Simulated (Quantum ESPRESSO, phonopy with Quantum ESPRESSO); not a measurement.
## KF (Carobbiite): vibrational entropy S against temperature, fitted and tested on a withheld row

System: KF (Carobbiite), 1 K and 1 F in the cell, space group Fm-3m. Cell as run: a = 3.817, b = 3.817, c = 3.817 Å, angles 60.0, 60.0, 60.0°, 2 atoms.

Method: DFT PBE, scalar-relativistic, plane waves, GBRV ultrasoft pseudopotentials (Quantum ESPRESSO 7.5). Settings shared by all rows: cutoff 45 Ry, 6×6×6 k-mesh, fixed occupations, 2×2×2 q-mesh, acoustic sum rule “crystal”, DOS mesh 14×14×14. These are harmonic frequencies at zero temperature: anharmonic shifts and linewidths and thermal expansion are left out. The q mesh stands for a supercell only 7.6 Å across, so branches between the solved wavevectors are rough.

Harmonic thermodynamic functions per atom, summed over the density of states scaled to three modes an atom; melting is ignored.

Results; the value marked ? is withheld:

| temperature (K) | vibrational entropy S (J/mol-atom/K) |
| --- | --- |
| 0 | 0.00 |
| 50 | 2.91 |
| 100 | 11.25 |
| 200 | 25.07 |
| 300 | 34.44 |
| 400 | 41.35 |
| 500 | 46.79 |
| 600 | ? |
| 700 | 55.07 |
| 800 | 58.37 |
| 900 | 61.29 |
| 1000 | 63.91 |

Fit the rows given and predict the vibrational entropy S at temperature = 600 K.

**Law.** At high temperature the harmonic entropy is S = 3R [ln(T/θ₀) + 1] + b/T², with kθ₀ the geometric mean of ħω, so S − 3R ln T is a straight line in 1/T² (3R = 24.943 J/(mol K), T in K). Only rows from 300 K up are used. In symbols, S − 3R ln T = c0 + c1 (10⁴/T²), with vibrational entropy S in J/mol-atom/K.

**Fit.** Least squares on 7 rows: the means are 0.0388556 for 10⁴/T² and -108.233 for S − 3R ln T; the sums about the means are Sxx = 0.00819644 and Sxy = 0.0458656. So c1 = Sxy/Sxx = 5.5958 and c0 = -108.233 − c1 × 0.0388556 = -108.451.

| temperature (K) | 10⁴/T² | S − 3R ln T | computed | fit | computed − fit |
| --- | --- | --- | --- | --- | --- |
| 300 | 0.11111 | -107.8317 | 34.44 | 34.442 | -0.002 |
| 400 | 0.0625 | -108.0975 | 41.35 | 41.346 | 0.004 |
| 500 | 0.04 | -108.2235 | 46.79 | 46.786 | 0.004 |
| 700 | 0.020408 | -108.3362 | 55.07 | 55.069 | 0.001 |
| 800 | 0.015625 | -108.3669 | 58.37 | 58.373 | -0.003 |
| 900 | 0.012346 | -108.3849 | 61.29 | 61.293 | -0.003 |
| 1000 | 0.01 | -108.3929 | 63.91 | 63.908 | 0.002 |

The intercept is 3R (1 − ln θ₀), so θ₀ = exp(1 − c0/3R) = 210 K, or 146 cm⁻¹.

**Prediction.** At temperature = 600 K, 10⁴/T² = 0.027778, the fit gives S − 3R ln T = -108.2956, so the law predicts 51.266 J/mol-atom/K. The computed value is 51.26 J/mol-atom/K, within one unit of its last digit of the prediction. The row lies between fitted rows, so this is an interpolation.

Wall times in the study that this comes from, which may hold more runs than are used here (PBE, KF, 2 atoms, k-mesh 6×6×6, cutoff 45 Ry), on shared hosts:

| program | run | q-mesh | hardware | wall time |
| --- | --- | --- | --- | --- |
| Quantum ESPRESSO's pw.x | SCF | – | 2 MPI ranks of Arm Neoverse V2 | 3.5 s |
| Quantum ESPRESSO's ph.x | phonons by linear response | 2×2×2 | 2 MPI ranks of Arm Neoverse V2 | 1.8 min |
| Quantum ESPRESSO's matdyn.x | phonon density of states | 2×2×2 | 1 thread of Arm Neoverse V2 | 2.2 s |

Each time is that of one step. Some steps read the files of earlier runs, which need not all be listed here.

[Hosts, paths, dates, database ids (printed as entryN), source tags and the programs' standing remarks are cut or masked in the printed files.]
